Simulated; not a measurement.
# The self-interstitial Mo_i (8-fold void) in Na2MoO4 (Fd-3m) at charge 0

Wanted: the geometry of Mo_i (8-fold void) at charge 0 in Na2MoO4 (Fd-3m), and the states that it brings. We take a cell of 56 host atoms with 1 Mo put in.

Program: an electronic-structure code. Level of theory: plane-wave PAW DFT, PBEsol; relaxation and single points of a defect supercell. Results are calculated unless marked as measured.

**1. The starting structure**

The cell holds 57 atoms: 16 Na, 9 Mo and 32 O. Cell: a = 9.086 Å, b = 9.086 Å, c = 9.086 Å, α = 90.0°, β = 90.0°, γ = 90.0°. It derives from Na2MoO4 (space group Fd-3m). Nearest the centre at fractional (0.000, 1.000, 0.000): Mo57 at 0.00 Å, Na1 at 1.97 Å, Na15 at 1.97 Å, Na6 at 1.97 Å, Na12 at 1.97 Å, O46 at 2.16 Å, O41 at 2.16 Å, O55 at 2.16 Å.

Screening for the image-charge correction: ε∞ = 2.94, ε0 = 6.43, from a response run on this crystal (DFPT, PBEsol) at that run's own cell.

The cell's shortest repeat is 9.1 Å.

The run is spin-polarised, with the moment locked to 2 μB.

**2. Geometry, PBEsol**

Each atom starts 0.05 Å or so off its site in a random direction: a symmetric start keeps its symmetry, and would miss off-centre moves and Jahn–Teller distortions. Forces are taken at one point at (¼, ¼, ¼). The moment is locked at 2 μB to get this spin state; other moments, where tried, are runs of their own.

q0_M2.relax/input.yaml

```yaml
crystal:
  lattice:
    - [9.08573038, 0.0, 0.0]
    - [0.0, 9.08573038, 0.0]
    - [0.0, 0.0, 9.08573038]
  atoms:
    - { symbol: Na, position: [0.125, 0.125, 0.125] }
    - { symbol: Na, position: [0.125, 0.625, 0.625] }
    - { symbol: Na, position: [0.625, 0.125, 0.625] }
    - { symbol: Na, position: [0.625, 0.625, 0.125] }
    - { symbol: Na, position: [0.125, 0.375, 0.375] }
    - { symbol: Na, position: [0.125, 0.875, 0.875] }
    - { symbol: Na, position: [0.625, 0.375, 0.875] }
    - { symbol: Na, position: [0.625, 0.875, 0.375] }
    - { symbol: Na, position: [0.375, 0.375, 0.125] }
    - { symbol: Na, position: [0.375, 0.875, 0.625] }
    - { symbol: Na, position: [0.875, 0.375, 0.625] }
    - { symbol: Na, position: [0.875, 0.875, 0.125] }
    - { symbol: Na, position: [0.375, 0.125, 0.375] }
    - { symbol: Na, position: [0.375, 0.625, 0.875] }
    - { symbol: Na, position: [0.875, 0.125, 0.875] }
    - { symbol: Na, position: [0.875, 0.625, 0.375] }
    - { symbol: Mo, position: [0.0, 0.0, 0.5] }
    - { symbol: Mo, position: [0.0, 0.5, 0.0] }
    - { symbol: Mo, position: [0.5, 0.0, 0.0] }
    - { symbol: Mo, position: [0.5, 0.5, 0.5] }
    - { symbol: Mo, position: [0.25, 0.25, 0.75] }
    - { symbol: Mo, position: [0.25, 0.75, 0.25] }
    - { symbol: Mo, position: [0.75, 0.25, 0.25] }
    - { symbol: Mo, position: [0.75, 0.75, 0.75] }
    - { symbol: O, position: [0.36275759, 0.36275759, 0.86275759] }
    - { symbol: O, position: [0.36275759, 0.86275759, 0.36275759] }
    - { symbol: O, position: [0.86275759, 0.36275759, 0.36275759] }
    - { symbol: O, position: [0.86275759, 0.86275759, 0.86275759] }
    - { symbol: O, position: [0.38724241, 0.11275759, 0.11275759] }
    - { symbol: O, position: [0.38724241, 0.61275759, 0.61275759] }
    - { symbol: O, position: [0.88724241, 0.11275759, 0.61275759] }
    - { symbol: O, position: [0.88724241, 0.61275759, 0.11275759] }
    - { symbol: O, position: [0.11275759, 0.11275759, 0.38724241] }
    - { symbol: O, position: [0.11275759, 0.61275759, 0.88724241] }
    - { symbol: O, position: [0.61275759, 0.11275759, 0.88724241] }
    - { symbol: O, position: [0.61275759, 0.61275759, 0.38724241] }
    - { symbol: O, position: [0.11275759, 0.38724241, 0.11275759] }
    - { symbol: O, position: [0.11275759, 0.88724241, 0.61275759] }
    - { symbol: O, position: [0.61275759, 0.38724241, 0.61275759] }
    - { symbol: O, position: [0.61275759, 0.88724241, 0.11275759] }
    - { symbol: O, position: [0.13724241, 0.13724241, 0.86275759] }
    - { symbol: O, position: [0.13724241, 0.63724241, 0.36275759] }
    - { symbol: O, position: [0.63724241, 0.13724241, 0.36275759] }
    - { symbol: O, position: [0.63724241, 0.63724241, 0.86275759] }
    - { symbol: O, position: [0.13724241, 0.36275759, 0.63724241] }
    - { symbol: O, position: [0.13724241, 0.86275759, 0.13724241] }
    - { symbol: O, position: [0.63724241, 0.36275759, 0.13724241] }
    - { symbol: O, position: [0.63724241, 0.86275759, 0.63724241] }
    - { symbol: O, position: [0.38724241, 0.38724241, 0.38724241] }
    - { symbol: O, position: [0.38724241, 0.88724241, 0.88724241] }
    - { symbol: O, position: [0.88724241, 0.38724241, 0.88724241] }
    - { symbol: O, position: [0.88724241, 0.88724241, 0.38724241] }
    - { symbol: O, position: [0.36275759, 0.13724241, 0.63724241] }
    - { symbol: O, position: [0.36275759, 0.63724241, 0.13724241] }
    - { symbol: O, position: [0.86275759, 0.13724241, 0.13724241] }
    - { symbol: O, position: [0.86275759, 0.63724241, 0.63724241] }
  supercell: [1, 1, 1]
  defects: [{ interstitial: { symbol: Mo, position: [0.0, 1.0, 0.0] } }]
basis:
  ecutwfc: 420
  xc_grid: 2
hamiltonian:
  xc: pbesol
kpoints:
  mp_grid: { grid: [1, 1, 1], shift: [0.25, 0.25, 0.25] }
magnetization:
  spin_polarized: true
  initial_magnetization: 2
  spin_locking: { lock_magnetization: hard }
scf:
  occupations: { method: fixed }
  max_iter: 100
output:
  forces: true
  charged_corrections: { epsilon: 2.94, static_epsilon: 6.43 }
relax:
  f_tol: 0.02
  max_steps: 80
  random_displacement: { amplitude: 0.05, seed: 2124 }
checkpoint:
  write: "../q0_M2.relax.run"
  compress: false
  write_wavefunctions: true
  write_every: 100000
```

Launch:

```bash
dft run input.yaml --threads 4 --pin off --max-ram 7536MiB --backend cpu --events-out ev --progress --plain --runs-dir out
```

Numbers of over 12 decimals in the logs are rounded to 6 here.

Log:

```text
[... repeated set-up lines and file paths are left out, and long positions are rounded to six places ...]
Engine: dft, aarch64-unknown-linux-gnu
Pseudopotentials: kind: paw
Pseudopotential: Na, paw, valence charge 9, recommended cutoff 420 eV (normal), Na.paw
Pseudopotential: Mo, paw, valence charge 14, recommended cutoff 420 eV (normal), Mo.paw
Pseudopotential: O, paw, valence charge 6, recommended cutoff 420 eV (normal), O.paw
Functional definition: PBEsol
  exchange = pbesol_x
  correlation = pbesol_c
Crystal: 57 atoms, lattice volume = 750.032 Å³
Basis set: ecut = 420 eV, 14771 PW (Γ), exchange–correlation on 128×128×128 points (8 copies of the dense FFT grid, shifted against one another)
Bands: 289, of which v1, the nominal top of the filled ones, is band 231 counted from 1 (230 counted from 0)
Symmetry: 1 space group operations
k-points: 1
Non-local potential: Na, projectors of the file, l = 0: 3, l = 1: 2, l = 2: 1
Non-local potential: Mo, projectors of the file, l = 0: 3, l = 1: 2, l = 2: 2, l = 3: 1
Non-local potential: O, projectors of the file, l = 0: 2, l = 1: 2, l = 2: 1
PAW form: soft (Blöchl's): semilocal exchange-correlation on the pseudo side does not see the compensation charge
PAW frozen core: Na, regenerated for the run's functional, and the local potential with it (the file was generated under x = pbe(κ = 0.804, μ = 0.219515), c = pbe(β = 0.066725))
PAW frozen core: Mo, regenerated for the run's functional, and the local potential with it (the file was generated under x = pbe(κ = 0.804, μ = 0.219515), c = pbe(β = 0.066725))
PAW frozen core: O, regenerated for the run's functional, and the local potential with it (the file was generated under x = pbe(κ = 0.804, μ = 0.219515), c = pbe(β = 0.066725))
PAW one-centre angular grid: Na, 110 points (default); XC on 64 Gauss nodes
PAW one-centre angular grid: Mo, 590 points (default); XC on 64 Gauss nodes
PAW one-centre angular grid: O, 110 points (default); XC on 64 Gauss nodes
Initial density: superposition of atomic densities (chi_scale 0.1, normalization cell, long waves kept (reshape's long-wave potential 0.22 eV rms))
Starting moments: Σ|m| = 2 μB on 57 of 57 sites
Initial wavefunctions: pseudopotential atomic-orbital guess
Functional: x = pbesol(κ = 0.804, μ = 0.123457), c = pbesol(β = 0.046)
SCF iter   1: F=—  HF=-85741.041792 eV  |F-HF|=—  |Δ(HF+E_count)|=         —  Δρ=7.41e-2 (↑7.41e-2 ↓7.18e-2)  dr2=3.57e2  dr2_m=7.04e-1  M=2.000 μB ∫|m|=2.119 μB  β_m=0.30  ethr=3.10e-3  ⟨swp⟩=5.0  Hψ=1688  notcnv=0  defer=110
preconditioner: auto → Resta (q_TF=auto, 2.517 Å⁻¹)  ε∞=3.9  [insulator: Δε(μ)=0.056 eV  Ē_g=12.969 eV  n_scr=202 (ndim 8)  ℏωp=21.9 eV  f_vac=0.000  ε∞_Penn≈3.9]
spin=Collinear: Resta preconditioning applied to the charge; magnetization (m = ρ↑ − ρ↓) channel mixes plain (no charge-response kernel on spin).
SCF iter   2: F=—  HF=-85673.926486 eV  |F-HF|=—  |Δ(HF+E_count)|=    6.71e1  Δρ=3.64e-2 (↑3.61e-2 ↓3.64e-2)  dr2=7.13e1  dr2_m=5.68e-1  M=2.000 μB ∫|m|=2.083 μB  β_m=0.40  ethr=3.10e-3  ⟨swp⟩=3.5  Hψ=1100  notcnv=0  defer=109
SCF iter   3: F=—  HF=-85659.006615 eV  |F-HF|=—  |Δ(HF+E_count)|=    1.49e1  Δρ=2.86e-2 (↑2.86e-2 ↓1.90e-2)  dr2=2.97e1  dr2_m=4.37e-1  M=2.000 μB ∫|m|=2.031 μB  β_m=0.56  ethr=3.10e-3  ⟨swp⟩=4.0  Hψ=1006  notcnv=0  defer=109
SCF iter   4: F=—  HF=-85660.626575 eV  |F-HF|=—  |Δ(HF+E_count)|=    1.62e0  Δρ=2.74e-2 (↑2.74e-2 ↓1.49e-2)  dr2=3.25e1  dr2_m=5.84e-1  M=2.000 μB ∫|m|=2.091 μB  β_m=0.46  ethr=3.10e-3  ⟨swp⟩=3.5  Hψ=1103  notcnv=0  defer=109
SCF iter   5: F=—  HF=-85657.638280 eV  |F-HF|=—  |Δ(HF+E_count)|=    2.99e0  Δρ=2.08e-2 (↑2.08e-2 ↓1.05e-2)  dr2=1.76e1  dr2_m=4.46e-1  M=2.000 μB ∫|m|=2.090 μB  β_m=0.57  ethr=3.10e-3  ⟨swp⟩=2.0  Hψ=633  notcnv=0  defer=109
SCF iter   6: F=—  HF=-85655.501630 eV  |F-HF|=—  |Δ(HF+E_count)|=    2.14e0  Δρ=1.18e-2 (↑1.18e-2 ↓4.18e-3)  dr2=5.21e0  dr2_m=1.65e-1  M=2.000 μB ∫|m|=2.077 μB  β_m=0.61  ethr=3.10e-3  ⟨swp⟩=2.0  Hψ=629  notcnv=0  defer=107
SCF iter   7: F=—  HF=-85654.903367 eV  |F-HF|=—  |Δ(HF+E_count)|=   5.98e-1  Δρ=3.81e-3 (↑3.81e-3 ↓2.76e-3)  dr2=4.80e-1  dr2_m=2.02e-2  M=2.000 μB ∫|m|=2.057 μB  β_m=0.61  ethr=1.13e-3  ⟨swp⟩=2.0  Hψ=634  notcnv=0  defer=111
SCF iter   8: F=—  HF=-85654.856013 eV  |F-HF|=—  |Δ(HF+E_count)|=   4.74e-2  Δρ=2.13e-3 (↑2.13e-3 ↓1.29e-3)  dr2=1.31e-1  dr2_m=6.02e-3  M=2.000 μB ∫|m|=2.060 μB  β_m=0.67  ethr=1.04e-4  ⟨swp⟩=5.0  Hψ=831  notcnv=0  defer=112
SCF iter   9: F=—  HF=-85654.849556 eV  |F-HF|=—  |Δ(HF+E_count)|=   6.46e-3  Δρ=1.26e-3 (↑1.26e-3 ↓6.61e-4)  dr2=4.86e-2  dr2_m=1.57e-3  M=2.000 μB ∫|m|=2.069 μB  β_m=0.63  ethr=2.84e-5  ⟨swp⟩=4.5  Hψ=915  notcnv=0  defer=112
SCF iter  10: F=—  HF=-85654.846942 eV  |F-HF|=—  |Δ(HF+E_count)|=   2.61e-3  Δρ=9.67e-4 (↑9.67e-4 ↓3.98e-4)  dr2=9.55e-3  dr2_m=1.44e-3  M=2.000 μB ∫|m|=2.070 μB  β_m=0.55  ethr=1.05e-5  ⟨swp⟩=3.5  Hψ=824  notcnv=0  defer=112
SCF iter  11: F=—  HF=-85654.848460 eV  |F-HF|=—  |Δ(HF+E_count)|=   1.52e-3  Δρ=7.10e-4 (↑7.10e-4 ↓1.63e-4)  dr2=6.30e-3  dr2_m=8.29e-4  M=2.000 μB ∫|m|=2.071 μB  β_m=0.77  ethr=2.07e-6  ⟨swp⟩=2.5  Hψ=960  notcnv=0  defer=110
SCF iter  12: F=—  HF=-85654.849329 eV  |F-HF|=—  |Δ(HF+E_count)|=   8.69e-4  Δρ=5.76e-4 (↑5.76e-4 ↓2.72e-4)  dr2=1.19e-2  dr2_m=3.28e-4  M=2.000 μB ∫|m|=2.073 μB  β_m=0.60  ethr=1.36e-6  ⟨swp⟩=3.5  Hψ=983  notcnv=0  defer=112
SCF iter  13: F=—  HF=-85654.848574 eV  |F-HF|=—  |Δ(HF+E_count)|=   7.55e-4  Δρ=2.85e-4 (↑2.85e-4 ↓1.51e-4)  dr2=1.67e-3  dr2_m=9.50e-5  M=2.000 μB ∫|m|=2.072 μB  β_m=0.57  ethr=1.36e-6  ⟨swp⟩=2.0  Hψ=629  notcnv=0  defer=112
SCF iter  14: F=—  HF=-85654.848430 eV  |F-HF|=—  |Δ(HF+E_count)|=   1.44e-4  Δρ=1.69e-4 (↑1.69e-4 ↓5.11e-5)  dr2=2.15e-4  dr2_m=4.81e-5  M=2.000 μB ∫|m|=2.072 μB  β_m=0.65  ethr=3.61e-7  ⟨swp⟩=2.5  Hψ=830  notcnv=0  defer=112
SCF iter  15: F=—  HF=-85654.848429 eV  |F-HF|=—  |Δ(HF+E_count)|=   1.13e-6  Δρ=3.99e-5 (↑3.99e-5 ↓3.00e-5)  dr2=3.55e-5  dr2_m=1.86e-6  M=2.000 μB ∫|m|=2.072 μB  β_m=0.60  ethr=4.65e-8  ⟨swp⟩=2.5  Hψ=976  notcnv=0  defer=112
SCF iter  16: F=—  HF=-85654.848426 eV  |F-HF|=—  |Δ(HF+E_count)|=   2.94e-6  Δρ=2.80e-5 (↑2.80e-5 ↓1.21e-5)  dr2=9.52e-6  dr2_m=1.46e-6  M=2.000 μB ∫|m|=2.072 μB  β_m=0.60  ethr=2.16e-9  ⟨swp⟩=2.0  Hψ=1777  notcnv=0
SCF iter  17: F=—  HF=-85654.848426 eV  |F-HF|=—  |Δ(HF+E_count)|=   1.42e-7  Δρ=1.58e-5 (↑1.58e-5 ↓5.28e-6)  dr2=1.66e-6  dr2_m=4.88e-7  M=2.000 μB ∫|m|=2.072 μB  β_m=0.63  ethr=2.06e-9  ⟨swp⟩=3.5  Hψ=1425  notcnv=0
[...]
relax step  33: F+E_penalty+E_count = -85667.50487806 eV  Δ(F+E_penalty+E_count) = -1.600e-1 eV  max|allowed force component| = 7.759e-1 eV/Å  Δτ_max = 0.2000 Å  (8 SCF iters, dr2 threshold 1.00e-4 eV, accepted)
relax step  34: F+E_penalty+E_count = -85667.52311149 eV  Δ(F+E_penalty+E_count) = -1.823e-2 eV  max|allowed force component| = 9.114e-1 eV/Å  Δτ_max = 0.0700 Å  (7 SCF iters, dr2 threshold 1.00e-4 eV, accepted)
relax step  35: F+E_penalty+E_count = -85667.49679295 eV  Δ(F+E_penalty+E_count) = +2.632e-2 eV  max|allowed force component| = 4.318e-1 eV/Å  Δτ_max = 0.2000 Å  (8 SCF iters, dr2 threshold 1.00e-4 eV, rejected (line search))
relax step  36: F+E_penalty+E_count = -85667.57860853 eV  Δ(F+E_penalty+E_count) = -5.550e-2 eV  max|allowed force component| = 1.160e-1 eV/Å  Δτ_max = 0.0761 Å  (11 SCF iters, accepted)
relax step  37: F+E_penalty+E_count = -85667.58101802 eV  Δ(F+E_penalty+E_count) = -2.409e-3 eV  max|allowed force component| = 5.169e-2 eV/Å  Δτ_max = 0.0386 Å  (8 SCF iters, dr2 threshold 8.41e-7 eV, accepted)
relax step  38: F+E_penalty+E_count = -85667.58167432 eV  Δ(F+E_penalty+E_count) = -6.563e-4 eV  max|allowed force component| = 2.316e-2 eV/Å  Δτ_max = 0.0042 Å  (7 SCF iters, accepted)
relax step  39: F+E_penalty+E_count = -85667.58075324 eV  Δ(F+E_penalty+E_count) = +9.211e-4 eV  max|allowed force component| = 1.333e-1 eV/Å  Δτ_max = 0.0506 Å  (10 SCF iters, rejected (line search))
SCF iter   1: F=—  HF=-85667.581562 eV  |F-HF|=—  |Δ(HF+E_count)|=         —  Δρ=9.68e-4 (↑9.68e-4 ↓9.64e-4)  dr2=1.10e-2  dr2_m=8.66e-4  M=2.000 μB ∫|m|=2.164 μB  β_m=0.30  ethr=2.28e-5  ⟨swp⟩=5.0  Hψ=1179  notcnv=0  defer=112
SCF iter   2: F=—  HF=-85667.580854 eV  |F-HF|=—  |Δ(HF+E_count)|=   7.08e-4  Δρ=6.82e-4 (↑6.75e-4 ↓6.82e-4)  dr2=4.84e-3  dr2_m=4.52e-4  M=2.000 μB ∫|m|=2.164 μB  β_m=0.59  ethr=2.38e-6  ⟨swp⟩=1.5  Hψ=624  notcnv=0  defer=109
SCF iter   3: F=—  HF=-85667.580740 eV  |F-HF|=—  |Δ(HF+E_count)|=   1.14e-4  Δρ=2.25e-4 (↑2.25e-4 ↓2.23e-4)  dr2=1.50e-3  dr2_m=2.85e-5  M=2.000 μB ∫|m|=2.164 μB  β_m=0.53  ethr=1.05e-6  ⟨swp⟩=2.0  Hψ=934  notcnv=0  defer=104
SCF iter   4: F=—  HF=-85667.580573 eV  |F-HF|=—  |Δ(HF+E_count)|=   1.67e-4  Δρ=5.74e-5 (↑5.74e-5 ↓5.57e-5)  dr2=8.69e-5  dr2_m=1.81e-6  M=2.000 μB ∫|m|=2.164 μB  β_m=0.51  ethr=3.25e-7  ⟨swp⟩=2.0  Hψ=857  notcnv=0  defer=94
SCF iter   5: F=—  HF=-85667.582426 eV  |F-HF|=—  |Δ(HF+E_count)|=   1.85e-3  Δρ=2.58e-5 (↑2.58e-5 ↓2.58e-5)  dr2=1.75e-5  dr2_m=5.58e-7  M=2.000 μB ∫|m|=2.164 μB  β_m=0.62  ethr=1.88e-8  ⟨swp⟩=2.0  Hψ=849  notcnv=0  defer=93
SCF iter   6: F=—  HF=-85667.582430 eV  |F-HF|=—  |Δ(HF+E_count)|=   4.17e-6  Δρ=1.94e-5 (↑1.94e-5 ↓1.67e-5)  dr2=1.49e-5  dr2_m=1.25e-7  M=2.000 μB ∫|m|=2.164 μB  β_m=0.54  ethr=3.79e-9  ⟨swp⟩=2.0  Hψ=931  notcnv=0  defer=93
SCF iter   7: F=—  HF=-85667.582429 eV  |F-HF|=—  |Δ(HF+E_count)|=   7.80e-7  Δρ=5.43e-6 (↑5.43e-6 ↓5.08e-6)  dr2=9.04e-7  dr2_m=1.88e-8  M=2.000 μB ∫|m|=2.164 μB  β_m=0.60  ethr=3.23e-9  ⟨swp⟩=2.0  Hψ=849  notcnv=0  defer=93
SCF iter   8: F=—  HF=-85667.582430 eV  |F-HF|=—  |Δ(HF+E_count)|=   1.93e-7  Δρ=3.66e-6 (↑3.34e-6 ↓3.66e-6)  dr2=4.44e-7  dr2_m=4.41e-9  M=2.000 μB ∫|m|=2.164 μB  β_m=0.56  ethr=1.96e-10  ⟨swp⟩=2.0  Hψ=846  notcnv=0  defer=93
SCF iter   9: F=-85667.582430 eV  HF=-85667.582430 eV  |F-HF|=8.99e-9  |Δ(HF+E_count)|=  9.60e-10  Δρ=1.01e-6 (↑1.01e-6 ↓9.21e-7)  dr2=2.53e-8  dr2_m=1.11e-9  M=2.000 μB ∫|m|=2.164 μB  ethr=2.16e-11  ⟨swp⟩=2.0  Hψ=1755  notcnv=0
SCF 40 converged in 9 iterations: F = -85667.582430 eV  dr2 = 2.53e-8
relax step  40: F+E_penalty+E_count = -85667.58242964 eV  Δ(F+E_penalty+E_count) = -7.553e-4 eV  max|allowed force component| = 1.810e-2 eV/Å  Δτ_max = 0.0247 Å  (9 SCF iters, accepted)
NSCF: frozen V_eff on 1 k-points
the band table was solved once a step of the walk had ended and its energy, with any forces and stress, was formed, with the checks that follow a solve (2242 applications of the Hamiltonian). They found nothing against the state; [...]
SCF converged after 9 iterations
Stability checked in part: among states of this total moment the steps that led to this state did not find it unstable. No probe was made; neither looks for a lower state of another moment (fixed_total_moment; see scf.lower_state_search)
Magnetization: 2.0000 μB (232.0000 up, 230.0000 down)
Absolute magnetization: 2.1803 μB (∫|ρ↑−ρ↓|, with the PAW one-centre terms)
Spin contamination: 0.0175 ħ² per cell (⟨S²⟩ above its minimum at these occupations)
Per-site moments (μB) at R_I (Å): [(0.000569614, 0.902410), (1.5815994872034994e-5, 0.964342), (0.000661429, 0.943766), [... 54 left out ...]
Free energy (F): -85667.582430 eV
Harris-Foulkes:  -85667.582430 eV  (|F-HF|=8.99e-9)
Internal energy: -85667.582430 eV  (E = F + TS)
E sigma→0 (E₀):  -85667.582430 eV
Fermi energy:    8.078210 (↑ 8.078210, ↓ 7.457445) eV
--- Per-component energies (eV) ---
  E_band       = -5540.827951
  E_kinetic    = 11479.740487
  E_local      = -42681.121390  (includes V_loc(G=0)·N_el)
  E_nonlocal   = 4695.142028
  E_hartree    = 14924.831112
  E_xc         = -4576.899239
  E_vxc        = -5826.897113  (∫ρ·V_xc dr)
  E_paw        = -37213.867105  (= ΣΔE_a)
  E_vpaw       = -3057.432150  (= ΣTr[D̂ρ^β])
  E_aug_tail   = 0.079108  (compensation charges beyond the density's cutoff)
  E_ewald      = -32299.375438
  E_core_change = 3.888007  (= ΣΔE_core)
  E_smearing   = -0.000000  (= −TS)
  E_closure    = 0.000000  (closes the sum)
  Σ components = -85667.582430   (vs F -85667.582430, Δ=0.00e0)
--- Forces (eV/Å), atoms counted from 1 ---
  atom   1  Na     0.00081546     0.00188107     0.00179158
  atom   2  Na     0.00092407     0.00202120     0.00189905
  [... 3 atoms left out ...]
  atom   6  Na    -0.00110827    -0.00055301     0.00066341
  [... 5 atoms left out ...]
  atom  12  Na     0.00124379     0.00265931     0.00683519
  [... 2 atoms left out ...]
  atom  15  Na     0.00229647     0.00386952     0.00125985
  [... 12 atoms left out ...]
  atom  28  O      0.00609014     0.00385264     0.00303894
  [... 8 atoms left out ...]
  atom  37  O     -0.00011567    -0.00013692    -0.00176463
  [... 3 atoms left out ...]
  atom  41  O      0.00169265     0.00033014    -0.00017272
  [... 4 atoms left out ...]
  atom  46  O      0.00062416     0.00076321    -0.00143513
  [... 8 atoms left out ...]
  atom  55  O      0.01008039    -0.01125187    -0.00562929
  [... 1 atom left out ...]
  atom  57  Mo     0.00421967     0.00837679     0.00315457
  max |Σ_I F_I| component: 9.23e-5 eV/Å
--- Band table (eV) ---
  k-point 0 ↑: bands = ["-55.5833", "-55.5812", "-55.5738", "-55.5722", [... 281 left out ...] "14.6824", "14.6992", "14.8501", "14.8906"]
  k-point 0 ↓: bands = ["-55.5794", "-55.5775", "-55.5722", "-55.5707", [... 281 left out ...] "14.7274", "14.7641", "14.9168", "14.9748"]
--- Relaxed structure (40 steps of the walk, 36 accepted, 0 SCFs on fresh bases) ---
  F+E_penalty+E_count = -85667.58242964 eV   max|allowed force component| = 1.810e-2 eV/Å
  atoms:
    - { symbol: Na, position: [0.123224, 0.123424, 0.123459] }
    - { symbol: Na, position: [0.129604, 0.620438, 0.620613] }
    [... 3 atoms left out ...]
    - { symbol: Na, position: [0.134218, 0.867065, 0.866540] }
    [... 5 atoms left out ...]
    - { symbol: Na, position: [0.932466, 0.821609, 0.127712] }
    [... 2 atoms left out ...]
    - { symbol: Na, position: [0.931123, 0.128192, 0.822934] }
    [... 12 atoms left out ...]
    - { symbol: O, position: [0.868218, 0.870143, 0.870572] }
    [... 8 atoms left out ...]
    - { symbol: O, position: [0.123006, 0.380735, 0.103615] }
    [... 3 atoms left out ...]
    - { symbol: O, position: [0.167400, 0.128126, 0.864557] }
    [... 4 atoms left out ...]
    - { symbol: O, position: [0.168308, 0.864796, 0.128134] }
    [... 8 atoms left out ...]
    - { symbol: O, position: [0.886750, 0.156698, 0.154240] }
    [... 1 atom left out ...]
    - { symbol: Mo, position: [-0.267442, 0.052485, 0.054013] }
```

Wall time 21 min (4 threads of Arm Neoverse V1, shared host); peak memory 2.5 GiB.

[end of part 1 of 2]

[Logs are printed without paths, hosts, clocks, repeated set-up lines and the standing remarks that a program may print on its own settings, such as how far it seeks lower states.]

[Hosts, paths, dates, database ids (printed as entryN), source tags and the programs' standing remarks are cut or masked in the printed files.]

[A defect's name tells the site on which it was built; relaxed atoms can leave that site.]

[For some hosts the program warned that the k-mesh of the response run may be too coarse for force constants and the static dielectric constant; such warnings are not shown here.]
